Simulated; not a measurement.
**YCrB4 (Pbam): a many-body input that goes wrong, and its mend**

A first try at the G0W0 gap of YCrB4 (Pbam), what the program said, and an input that works.

Calculated with an electronic-structure code; G0W0 on LDA, plane waves, PAW.

### 1. Set-up

It takes space group Pbam (No. 55, orthorhombic). Conventional cell: a = 5.972 Å, b = 11.460 Å, c = 3.461 Å, α = 90.00°, β = 90.00°, γ = 90.00°. Nearest to Y lie 14 B at 2.62 to 2.76 Å. Cr has 10 B at 2.25 to 2.33 Å and 1 Cr at 2.30 Å nearest. Nearest to B lie 3 B at 1.80 to 1.86 Å and 2 Cr at 2.31 Å and 4 Y at 2.72 to 2.74 Å. Nearest to B lie 3 B at 1.74 to 1.86 Å and 2 Cr at 2.33 Å and 4 Y at 2.66 to 2.76 Å. B has 3 B at 1.71 to 1.74 Å and 4 Cr at 2.25 Å and 2 Y at 2.62 Å nearest. B has 3 B at 1.74 to 1.82 Å and 2 Cr at 2.31 Å and 4 Y at 2.70 to 2.72 Å nearest. Farther neighbours are not listed.

Coordinates:

```cif
data_structure
_symmetry_space_group_name_H-M 'P 1'
_symmetry_Int_Tables_number 1
_cell_length_a 5.9720
_cell_length_b 11.4600
_cell_length_c 3.4610
_cell_angle_alpha 90.000
_cell_angle_beta 90.000
_cell_angle_gamma 90.000
_cell_volume 236.87
loop_
_atom_site_label
_atom_site_type_symbol
_atom_site_fract_x
_atom_site_fract_y
_atom_site_fract_z
_atom_site_occupancy
Y1 Y 0.12412 0.15037 0.00000 1
Y2 Y 0.87588 0.84963 0.00000 1
Y3 Y 0.62412 0.34963 0.00000 1
Y4 Y 0.37588 0.65037 0.00000 1
Cr5 Cr 0.12013 0.42178 0.00000 1
Cr6 Cr 0.87987 0.57822 0.00000 1
Cr7 Cr 0.62013 0.07822 0.00000 1
Cr8 Cr 0.37987 0.92178 0.00000 1
B9 B 0.27888 0.31667 0.50000 1
B10 B 0.72112 0.68333 0.50000 1
B11 B 0.77888 0.18333 0.50000 1
B12 B 0.22112 0.81667 0.50000 1
B13 B 0.47560 0.19123 0.50000 1
B14 B 0.52440 0.80877 0.50000 1
B15 B 0.97560 0.30877 0.50000 1
B16 B 0.02440 0.69123 0.50000 1
B17 B 0.38769 0.04654 0.50000 1
B18 B 0.61231 0.95346 0.50000 1
B19 B 0.88769 0.45346 0.50000 1
B20 B 0.11231 0.54654 0.50000 1
B21 B 0.36116 0.46746 0.50000 1
B22 B 0.63884 0.53254 0.50000 1
B23 B 0.86116 0.03254 0.50000 1
B24 B 0.13884 0.96746 0.50000 1
```

Geometry: measured cell, ions relaxed with LDA. The runs that relaxed it are not among those shown. The default PAW set here is soft_2. Its files were made with PBE.

### 2. First try

Input file input.yaml:

```yaml
crystal:
  lattice:
    - [5.972, 0.0, 0.0]
    - [0.0, 11.46, 0.0]
    - [0.0, 0.0, 3.461]
  atoms:
    - { symbol: "Y", position: [0.1241200582, 0.1503666462, 0.0] }
    - { symbol: "Y", position: [0.8758799418, 0.8496333538, 0.0] }
    - { symbol: "Y", position: [0.6241200582, 0.3496333538, 0.0] }
    - { symbol: "Y", position: [0.3758799418, 0.6503666462, 0.0] }
    - { symbol: Cr, position: [0.1201299701, 0.4217788391, 0.0] }
    - { symbol: Cr, position: [0.8798700299, 0.5782211609, 0.0] }
    - { symbol: Cr, position: [0.6201299701, 0.0782211609, 0.0] }
    - { symbol: Cr, position: [0.3798700299, 0.9217788391, 0.0] }
    - { symbol: B, position: [0.2788787008, 0.3166664432, 0.5] }
    - { symbol: B, position: [0.7211212992, 0.6833335568, 0.5] }
    - { symbol: B, position: [0.7788787008, 0.1833335568, 0.5] }
    - { symbol: B, position: [0.2211212992, 0.8166664432, 0.5] }
    - { symbol: B, position: [0.4755978654, 0.19122572, 0.5] }
    - { symbol: B, position: [0.5244021346, 0.80877428, 0.5] }
    - { symbol: B, position: [0.9755978654, 0.30877428, 0.5] }
    - { symbol: B, position: [0.0244021346, 0.69122572, 0.5] }
    - { symbol: B, position: [0.3876900757, 0.0465439879, 0.5] }
    - { symbol: B, position: [0.6123099243, 0.9534560121, 0.5] }
    - { symbol: B, position: [0.8876900757, 0.4534560121, 0.5] }
    - { symbol: B, position: [0.1123099243, 0.5465439879, 0.5] }
    - { symbol: B, position: [0.3611603249, 0.4674623973, 0.5] }
    - { symbol: B, position: [0.6388396751, 0.5325376027, 0.5] }
    - { symbol: B, position: [0.8611603249, 0.0325376027, 0.5] }
    - { symbol: B, position: [0.1388396751, 0.9674623973, 0.5] }
kpoints:
  mp_grid: { grid: [1, 1, 1] }
hamiltonian:
  xc: lda
scf:
  occupations: { method: fixed }
gw:
  n_empty_bands: 384
  ecut_chi: 80
  qp_bands: [v4, c4]
  qp_kpoints: band_edges
  screening: { model: contour_deformation }
```

Command:

```console
dft run input.yaml --threads 24 --pin off --max-ram 82944MiB --backend cuda --events-out ev --progress --plain --runs-dir out --devices 1 --max-vram 78GiB
```

Numbers of over 12 decimals in the logs are rounded to 6 here.

Output:

```text
GPUs: using 1 of 1 available (devices: 1).
Engine: dft, aarch64-unknown-linux-gnu
Pseudopotentials: kind: paw
Pseudopotential: Y, paw, valence charge 11, recommended cutoff 420 eV (normal), Y.paw
Pseudopotential: Cr, paw, valence charge 14, recommended cutoff 420 eV (normal), Cr.paw
Pseudopotential: B, paw, valence charge 3, recommended cutoff 420 eV (normal), B.paw
Functional definition: SPW92
  exchange = slater_x
  correlation = pw_c
device memory: the entry about to start is reckoned to put 1.7 GiB on a device that reports 182.5 GiB free (of which the cap on the GPU budget leaves the run 78.0 GiB)
GPU FFT provider: cuFFT
GPU libraries: cuBLAS 13.8.1, cuFFT 12.4.0, cuSOLVER 12.3.2
GPU matrix products: emulated (plane waves: as basis.precision tells), large ones in fixed point in workspaces of 1.00 GiB
Crystal: 24 atoms, lattice volume = 236.868 Å³
Basis set: ecut = 420 eV, 4603 PW (Γ)
Bands: 98, of which v1, the nominal top of the filled ones, is band 74 counted from 1 (73 counted from 0)
Symmetry: 8 space group operations
Space group: Pbam (ITA 55), of the structure as read, at distance tolerance 6.2e-5 Å
k-points: 1
Non-local potential: Y, projectors of the file, l = 0: 3, l = 1: 2, l = 2: 2, l = 3: 1
Non-local potential: Cr, projectors of the file, l = 0: 3, l = 1: 2, l = 2: 3, l = 3: 1
Non-local potential: B, projectors of the file, l = 0: 2, l = 1: 2, l = 2: 1
PAW form: soft (Blöchl's): semilocal exchange-correlation on the pseudo side does not see the compensation charge
PAW frozen core: Y, regenerated for the run's functional, and the local potential with it (the file was generated under x = pbe(κ = 0.804, μ = 0.219515), c = pbe(β = 0.066725))
PAW frozen core: Cr, regenerated for the run's functional, and the local potential with it (the file was generated under x = pbe(κ = 0.804, μ = 0.219515), c = pbe(β = 0.066725))
PAW frozen core: B, regenerated for the run's functional, and the local potential with it (the file was generated under x = pbe(κ = 0.804, μ = 0.219515), c = pbe(β = 0.066725))
PAW one-centre angular grid: Y, 590 points (default); XC on 64 Gauss nodes
PAW one-centre angular grid: Cr, 590 points (default); XC on 64 Gauss nodes
PAW one-centre angular grid: B, 110 points (default); XC on 64 Gauss nodes
Initial density: superposition of atomic densities (neutral atoms: chi_scale 0, normalization atom), corrected by the library's trained network
Initial wavefunctions: pseudopotential atomic-orbital guess
GPU buffer pool allocated for 76800 grid points (all kernels)
GPU transforms: local potential and band sums: pruned to the plane-wave sphere, on 40×80×24
Functional: x = slater, c = lda
SCF iter   1: F=—  HF=-30679.600904 eV  |F-HF|=—  |Δ(HF+E_count)|=         —  Δρ=4.39e-2  dr2=8.46e0  ethr=1.77e-3  ⟨swp⟩=4.0  Hψ=317  notcnv=0  defer=16
preconditioner: auto → Resta (q_TF=auto, 2.523 Å⁻¹)  ε∞=6.2  [insulator: Δε(μ)=1.161 eV  Ē_g=10.987 eV  n_scr=70 (ndim 8)  ℏωp=25.1 eV  f_vac=0.000  ε∞_Penn≈6.2]
SCF iter   2: F=—  HF=-30679.954034 eV  |F-HF|=—  |Δ(HF+E_count)|=   3.53e-1  Δρ=6.86e-2  dr2=1.55e1  ethr=1.77e-3  ⟨swp⟩=3.0  Hψ=192  notcnv=0  defer=20
SCF iter   3: F=—  HF=-30678.602785 eV  |F-HF|=—  |Δ(HF+E_count)|=    1.35e0  Δρ=1.80e-2  dr2=9.65e-1  ethr=1.77e-3  ⟨swp⟩=2.0  Hψ=146  notcnv=0  defer=17
SCF iter   4: F=—  HF=-30678.346681 eV  |F-HF|=—  |Δ(HF+E_count)|=   2.56e-1  Δρ=4.29e-3  dr2=5.14e-2  ethr=6.52e-4  ⟨swp⟩=2.0  Hψ=124  notcnv=0  defer=18
SCF iter   5: F=—  HF=-30678.340690 eV  |F-HF|=—  |Δ(HF+E_count)|=   5.99e-3  Δρ=4.28e-3  dr2=5.55e-2  ethr=3.47e-5  ⟨swp⟩=3.0  Hψ=156  notcnv=0  defer=22
SCF iter   6: F=—  HF=-30678.335423 eV  |F-HF|=—  |Δ(HF+E_count)|=   5.27e-3  Δρ=4.42e-4  dr2=4.55e-4  ethr=3.47e-5  ⟨swp⟩=2.0  Hψ=109  notcnv=0  defer=22
SCF iter   7: F=—  HF=-30678.335384 eV  |F-HF|=—  |Δ(HF+E_count)|=   3.96e-5  Δρ=1.44e-4  dr2=7.13e-5  ethr=3.08e-7  ⟨swp⟩=2.0  Hψ=107  notcnv=0  defer=18
SCF iter   8: F=—  HF=-30678.335378 eV  |F-HF|=—  |Δ(HF+E_count)|=   5.27e-6  Δρ=3.60e-5  dr2=4.21e-6  ethr=4.82e-8  ⟨swp⟩=1.0  Hψ=98  notcnv=0  defer=16
SCF iter   9: F=-30678.335378 eV  HF=-30678.335378 eV  |F-HF|=6.16e-8  |Δ(HF+E_count)|=   3.81e-7  Δρ=5.23e-6  dr2=7.87e-8  ethr=6.76e-11  ⟨swp⟩=12.0  Hψ=473  notcnv=0
SCF 1 converged in 9 iterations: F = -30678.335378 eV  dr2 = 7.87e-8
[...]
device memory: the entry about to start is reckoned to put 2.1 GiB on a device that reports 182.4 GiB free (of which the cap on the GPU budget leaves the run 78.0 GiB)
NSCF: frozen V_eff on 1 k-points
[...]
device memory: the entry about to start is reckoned to put 1.8 GiB on a device that reports 182.5 GiB free (of which the cap on the GPU budget leaves the run 78.0 GiB)
NSCF: frozen V_eff on 1 k-points
G₀W₀ screening: q 1/1
G₀W₀ self-energy: k 1/1
device memory: the entry about to start is reckoned to put 1.4 GiB on a device that reports 182.3 GiB free (of which the cap on the GPU budget leaves the run 78.0 GiB)
NSCF: frozen V_eff on 1 k-points
device memory: the entry about to start is reckoned to put 1.4 GiB on a device that reports 182.3 GiB free (of which the cap on the GPU budget leaves the run 78.0 GiB)
NSCF: frozen V_eff on 1 k-points
device memory: the entry about to start is reckoned to put 1.4 GiB on a device that reports 182.3 GiB free (of which the cap on the GPU budget leaves the run 78.0 GiB)
NSCF: frozen V_eff on 1 k-points
device memory: the entry about to start is reckoned to put 1.4 GiB on a device that reports 182.3 GiB free (of which the cap on the GPU budget leaves the run 78.0 GiB)
NSCF: frozen V_eff on 1 k-points
device memory: the entry about to start is reckoned to put 1.4 GiB on a device that reports 182.3 GiB free (of which the cap on the GPU budget leaves the run 78.0 GiB)
NSCF: frozen V_eff on 1 k-points
device memory: the entry about to start is reckoned to put 1.4 GiB on a device that reports 182.3 GiB free (of which the cap on the GPU budget leaves the run 78.0 GiB)
NSCF: frozen V_eff on 1 k-points
device memory: the entry about to start is reckoned to put 1.4 GiB on a device that reports 182.3 GiB free (of which the cap on the GPU budget leaves the run 78.0 GiB)
NSCF: frozen V_eff on 1 k-points
device memory: the entry about to start is reckoned to put 1.4 GiB on a device that reports 182.3 GiB free (of which the cap on the GPU budget leaves the run 78.0 GiB)
NSCF: frozen V_eff on 1 k-points
device memory: the entry about to start is reckoned to put 1.4 GiB on a device that reports 182.3 GiB free (of which the cap on the GPU budget leaves the run 78.0 GiB)
NSCF: frozen V_eff on 1 k-points
SCF converged after 9 iterations
Free energy (F): -30678.335378 eV
Harris-Foulkes:  -30678.335378 eV  (|F-HF|=6.16e-8)
Internal energy: -30678.335378 eV  (E = F + TS)
E sigma→0 (E₀):  -30678.335378 eV
Fermi energy:    13.437069 eV
--- Per-component energies (eV) ---
  E_band       = -780.257851
  E_kinetic    = 3422.299343
  E_local      = -9527.352728  (includes V_loc(G=0)·N_el)
  E_nonlocal   = 737.884696
  E_hartree    = 3985.511815
  E_xc         = -1770.935412
  E_vxc        = -2137.952515  (∫ρ·V_xc dr)
  E_paw        = -16627.172774  (= ΣΔE_a)
  E_vpaw       = -1246.189371  (= ΣTr[D̂ρ^β])
  E_aug_tail   = 0.001375  (compensation charges beyond the density's cutoff)
  E_ewald      = -10902.083883
  E_core_change = 3.512191  (= ΣΔE_core)
  E_smearing   = -0.000000  (= −TS)
  E_closure    = 0.000000  (closes the sum)
  Σ components = -30678.335378   (vs F -30678.335378, Δ=0.00e0)
--- Band table (eV) ---
  k-point 0: bands = [... 70 lower, 12.5682, 13.2082, 13.4122, 13.4371, 14.4475, 14.6452, 14.7474, 14.8270, ... 20 higher]
--- G₀W₀: contour deformation, 7 samples at zero and on the imaginary axis and 1 off it, 1 q-point, 384 empty bands' worth ---
  eigenvalues of the whole cell's RPA ε∞ on this k-mesh (on a slab, of 1 + 4πα/V) = 20.7507, 34.4714, 35.9181; static W/v taken at q = 0 is 0.035460
  gw.qp_kpoints: band_edges: 1 of 1 stored k-point solved, in 1 pass; an edge of the gap read off the rows below is read off those points alone
    ik  band        ε_KS         Σx   Σc(E_QP)       V_xc       Z   E_QP_lin       E_QP  E_QP is
     0    71     12.5682   -19.9216     1.7182   -18.9037  0.6762    13.2328    13.2685  root
     0    72     13.2082   -19.6925     0.9183   -19.4697  0.7105    13.8967    13.9037  root
     0    73     13.4122   -18.0696     0.7198   -17.9685  0.7292    14.0271    14.0309  root
     0    74     13.4371   -21.4511     0.8446   -21.4797  0.7114    14.3049    14.3103  root
     0    75     14.4475   -14.9398    -4.1812   -20.0546  0.7187    15.4004    15.3810  root
     0    76     14.6452   -17.8566    -4.0964   -23.0780  0.6973    15.8001    15.7702  root
     0    77     14.7474   -12.1090    -4.8932   -17.8513  0.7377    15.6119    15.5966  root
     0    78     14.8270   -16.8153    -4.1787   -22.0484  0.7055    15.9076    15.8815  root
```

Run time: 1.8 s. Hardware: 1 × NVIDIA GB200 (shared by 2 runs) with 24 threads of Arm Neoverse V2, shared host; peak memory 1.6 GiB; 5.8 s of CPU time.

In the SCF lines HF is the Harris–Foulkes energy and dr2 the Hartree energy of the density residual, in eV; the loop may stop once dr2 is under the threshold and the program's other checks hold. Hψ counts applications of the Hamiltonian.

**Diagnosis.**

The run ended normally, though the input holds a fault or crude settings.

The fault: G0W0 on a mesh far too coarse. So few points can't sample the density or the screening, and the band edges may lie elsewhere in the zone.

It printed a gap of 1.07 eV, which is an artefact of the settings.

### 3. A better input

Now the one-shot GW correction: screening in the RPA, then the self-energy of the levels asked for.

input.yaml: that of step 2 with these lines changed.

```diff
@@ -31,3 +31,3 @@
 kpoints:
-  mp_grid: { grid: [1, 1, 1] }
+  mp_grid: { grid: [2, 2, 4] }
 hamiltonian:
@@ -37,4 +37,4 @@
 gw:
-  n_empty_bands: 384
-  ecut_chi: 80
+  n_empty_bands: 459
+  ecut_chi: 90
   qp_bands: [v4, c4]
```

Output:

```text
GPUs: using 1 of 1 available (devices: 1).
[...]
Crystal: 24 atoms, lattice volume = 236.868 Å³
Basis set: ecut = 420 eV, 4603 PW (Γ)
Bands: 98, of which v1, the nominal top of the filled ones, is band 74 counted from 1 (73 counted from 0)
Symmetry: 8 space group operations
[...]
k-points: 12 of 16
[...]
SCF iter   1: F=—  HF=-30687.655765 eV  |F-HF|=—  |Δ(HF+E_count)|=         —  Δρ=9.68e-3  dr2=2.00e-1  ethr=1.77e-3  ⟨swp⟩=3.5  Hψ=3703  notcnv=0  defer=224
[...]
SCF iter   8: F=-30687.602030 eV  HF=-30687.602030 eV  |F-HF|=2.83e-8  |Δ(HF+E_count)|=   5.45e-8  Δρ=3.45e-6  dr2=3.28e-8  ethr=6.76e-11  ⟨swp⟩=10.7  Hψ=4888  notcnv=0
SCF 1 converged in 8 iterations: F = -30687.602030 eV  dr2 = 3.28e-8
[...]
NSCF: frozen V_eff on 12 k-points
[...]
SCF converged after 8 iterations
[...]
4    78     14.3284   -18.0843    -4.9230   -24.0639  0.6619    15.3977    15.3850  root
     5    71     12.5136   -21.0178     1.5259   -20.2115  0.6842    13.2178    13.2332  root
     5    72     12.5136   -21.0178     1.5259   -20.2115  0.6842    13.2178    13.2332  root
     5    73     13.0076   -25.0197     1.4856   -24.5185  0.6271    13.9583    13.9920  root
     5    74     13.0076   -25.0197     1.4856   -24.5185  0.6271    13.9583    13.9920  root
     5    75     13.7120   -20.9538    -3.9012   -26.0211  0.6360    14.8818    14.8781  root
     5    76     13.7120   -20.9538    -3.9012   -26.0211  0.6360    14.8818    14.8781  root
     5    77     14.2429   -17.7369    -5.2106   -24.0119  0.6562    15.3217    15.3072  root
[...]
11    75     13.7400   -21.0115    -3.9552   -26.1439  0.6342    14.9112    14.9171  root
    11    76     13.7400   -21.0115    -3.9552   -26.1439  0.6342    14.9112    14.9171  root
    11    77     14.6287   -17.8450    -5.5646   -24.4767  0.6340    15.6631    15.6956  root
    11    78     14.6287   -17.8450    -5.5646   -24.4767  0.6340    15.6631    15.6956  root
```

Run time: 9.6 s. Hardware: 1 × NVIDIA GB200 (shared by 2 runs) with 24 threads; peak memory 2.5 GiB.

This step gave:

* bands summed: 533
* RPA ε∞ on this mesh (eigenvalues): 40.63, 41.89, 47.02
* plane waves in the screening matrix: 457
* q-points in the mesh: 16
* G0W0 gap on the mesh: 0.3214 eV
* k of the valence top: -0.5, -0.5, 0
* k of the conduction bottom: 0, 0, 0.25
* starting gap on the mesh: 0.2907 eV
* Z at the valence top: 0.6724
* Z at the conduction bottom: 0.6848
* least direct G0W0 gap on the computed points: 0.4237 eV

The gap on the mesh goes from 0.29 eV to 0.32 eV, a correction of +0.03 eV. Between the two edge states, bare exchange in place of the xc potential would open the gap by 4.04 eV, and correlation takes back 4.01 eV.

### 4. What came out

```yaml
first_try: converged after 1.8 s
better_run: G0W0 gap on the mesh 0.32 eV (2×2×4 mesh, 459 empty bands, screening to 90 eV)
```

**Reading.** The second run differs in: mesh, empty bands and screening cutoff (eV). Bands and cutoff are finite, so the gap is not at the basis limit. The miss can reach some tenths of an eV and take either sign; the mesh is an error of its own. The 2×2×4 mesh is coarse for this cell (its supercell is 12 Å along the shortest edge). The RPA ε∞ on it, from the LDA start, is 40.63, 41.89 and 47.02; such meshes misread the long-range screening, most where the gap is narrow. The RPA ε∞ on this mesh reaches over 25; with a narrow direct gap a coarse mesh can overstate it, and the correction is then too small. The runs have no spin polarisation. For a closed low-spin shell that is the natural state; where a d or f shell is open it is a constraint, and the gap is then not the crystal's own. With d states at the gap, one-shot GW leans hard on its start. The many-body steps are scalar-relativistic: spin-orbit coupling is not in them.

[Paths, hosts, dates, memory and timing lines, banners, echoed tables and standing remarks are left out of the program output.]

[Logs are printed without paths, hosts, clocks, repeated set-up lines and the standing remarks that a program may print on its own settings, such as how far it seeks lower states.]

[Runs of the session that timed out or met a known fault of the program may be left out.]

[Cells called generated may have been cut or substituted from an entry of the Crystallography Open Database or the Materials Project.]

[Hosts, paths, dates, database ids (printed as entryN), source tags and the programs' standing remarks are cut or masked in the printed files.]
